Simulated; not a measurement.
Records of electronic-structure calculations.

```cif
data_csbr
_symmetry_space_group_name_H-M 'Pm-3m'
_symmetry_Int_Tables_number 221
_cell_length_a 4.3893
_cell_length_b 4.3893
_cell_length_c 4.3893
_cell_angle_alpha 90.000
_cell_angle_beta 90.000
_cell_angle_gamma 90.000
_cell_volume 84.56
loop_
_atom_site_label
_atom_site_type_symbol
_atom_site_symmetry_multiplicity
_atom_site_Wyckoff_symbol
_atom_site_fract_x
_atom_site_fract_y
_atom_site_fract_z
_atom_site_occupancy
Cs1 Cs 1 a 0.00000 0.00000 0.00000 1
Br1 Br 1 b 0.50000 0.50000 0.50000 1
_calc_subject 'Lattice dynamics of CsBr (Pm-3m)'
_calc_method 'DFT PBE, scalar-relativistic, plane waves, PAW'
_calc_program 'unnamed code'
_calc_settings_of_one_run 'cutoff 420 eV, 6×6×6 k-mesh, 2×2×2 q-mesh, fixed occupations'
_calc_cost '4 runs, 24 s in all on 4 threads of Arm Neoverse V1, shared host (the runs of this entry)'
_calc_notes 'The database entry behind the starting cell differs from later determinations by our own check (0.1 to 0.3 % short, probably kX units). Spin-orbit coupling is left out, which can matter for the heavy elements here. With the macroscopic field of the longitudinal modes the top of the zone-centre spectrum lies at 100 cm⁻¹, against 55 cm⁻¹ without it. The q mesh stands for a supercell only 8.8 Å across, so branches between the solved wavevectors are rough. These are harmonic frequencies at zero temperature: anharmonic shifts, linewidths and thermal expansion are left out.'
_calc_space_group_after_relaxation_within_0p01_a 'Pm-3m'
_calc_volume_per_atom '42.3 Å³'
_calc_gap_on_the_k_mesh '4.25 eV'
_calc_highest_optical_mode_at_the_zone_centre_no_lo_to_term '55.0 cm⁻¹'
_calc_top_of_the_zone_centre_spectrum_with_the_field '99.7 cm⁻¹'
_calc_lowest_optical_zone_centre_mode '55.0 cm⁻¹'
_calc_mean_high_frequency_dielectric_constant '2.93'
_calc_mean_static_dielectric_constant '9.62'
_calc_largest_born_charge_third_of_the_trace '1.32 e'
_calc_lowest_mode_on_the_q_mesh_acoustic_modes_at_gamma_apart '26.1 cm⁻¹'
_calc_highest_frequency_on_the_path_or_at_a_solved_wavevector '99.7 cm⁻¹'
_calc_zero_point_energy_per_atom '9.65 meV'
_calc_heat_capacity_at_300_k '24.8 J/(mol atoms K)'
_calc_vibrational_entropy_at_300_k '61.2 J/(mol atoms K)'
_calc_debye_temperature_second_moment '101 K'
_calc_imaginary_modes_on_the_2x2x2_q_mesh 'none'
```

[Logs are printed without paths, hosts, clocks, repeated set-up lines and the standing remarks that a program may print on its own settings, such as how far it seeks lower states.]

[Hosts, paths, dates, database ids (printed as entryN), source tags and the programs' standing remarks are cut or masked in the printed files.]
